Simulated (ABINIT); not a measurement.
GaN (P6_3mc), treated twice.

The database entry behind the starting cell differs from later determinations by our own check (about 0.3 % short, ideal inner coordinate), so it need not match the best structure at ambient conditions.

It takes space group P6_3mc (No. 186, hexagonal). The conventional cell has a = 3.180 Å, b = 3.180 Å, c = 5.166 Å, α = 90.00°, β = 90.00°, γ = 120.00°. Nearest to Ga lie 4 N at 1.94 to 1.95 Å. Nearest to N lie 4 Ga at 1.94 to 1.95 Å. Farther neighbours and most contacts between anions are not listed.

```xyz
4
Lattice="3.1800 0.0000 0.0000 -1.5900 2.7540 0.0000 0.0000 0.0000 5.1660" Properties=species:S:1:pos:R:3 pbc="T T T"
Ga    0.0000    1.8360    0.0000
Ga    1.5900    0.9180    2.5830
N     0.0000    1.8360    1.9373
N     1.5900    0.9180    4.5203
```

The cell and positions come from the Crystallography Open Database and are kept as given unless a step says otherwise.

The first (ABINIT, G0W0 on PBE, norm-conserving files, 6×6×4 mesh, 81 bands, screening to 130.6 eV, Godby-Needs plasmon pole) moved the gap on the mesh from 1.99 eV to 2.83 eV.

Question: What gap does the second give (ABINIT, evGW0 on PBE, norm-conserving files, 6×6×4 mesh, 81 bands, screening to 130.6 eV, Godby-Needs plasmon pole, carried to self-consistency)?

2.97 eV, that is +0.13 eV from the first. Updating the levels in G widens the gap a little.

The many-body steps are scalar-relativistic: spin-orbit coupling is not in them.

Wall times in the study that this comes from, which may hold more runs than are used here (ABINIT, PBE, GaN, 4 atoms, k-mesh 6×6×4, cutoff 45 Ha), all on 4 MPI ranks of Arm Neoverse V1, shared host:

| run | bands | screening cutoff | frequencies | runs | wall time |
| --- | --- | --- | --- | --- | --- |
| SCF | – | – | – | 1 | 38 s |
| states at fixed density | 89 | – | – | 1 | 53 s |
| screening | 81 | 4.8 Ha | plasmon pole | 1 | 3.8 min |
| G0W0 self-energy | 81 | 4.8 Ha | plasmon pole | 1 | 6 s |
| evGW0 self-energy, one cycle | 81 | 4.8 Ha | plasmon pole | 3 | 14 min each |

Each time is that of one step. Some steps read the files of earlier runs, which need not all be listed here.

[Paths, hosts, dates, memory and timing lines, banners, echoed tables and standing remarks are left out of the program output.]

[Logs are printed without paths, hosts, clocks, repeated set-up lines and the standing remarks that a program may print on its own settings, such as how far it seeks lower states.]

[Runs of the session that timed out or met a known fault of the program may be left out.]

[Hosts, paths, dates, database ids (printed as entryN), source tags and the programs' standing remarks are cut or masked in the printed files.]

[G0W0 gaps are taken among the corrected bands and points alone; a level outside them can change the order at an edge.]

[Where the unnamed code stands beside ABINIT at settings called matched, ABINIT's density can come from a denser mesh and the files from another edition; pairs whose starting gaps differed by over 0.03 eV were left out, so agreement reads better than it is.]
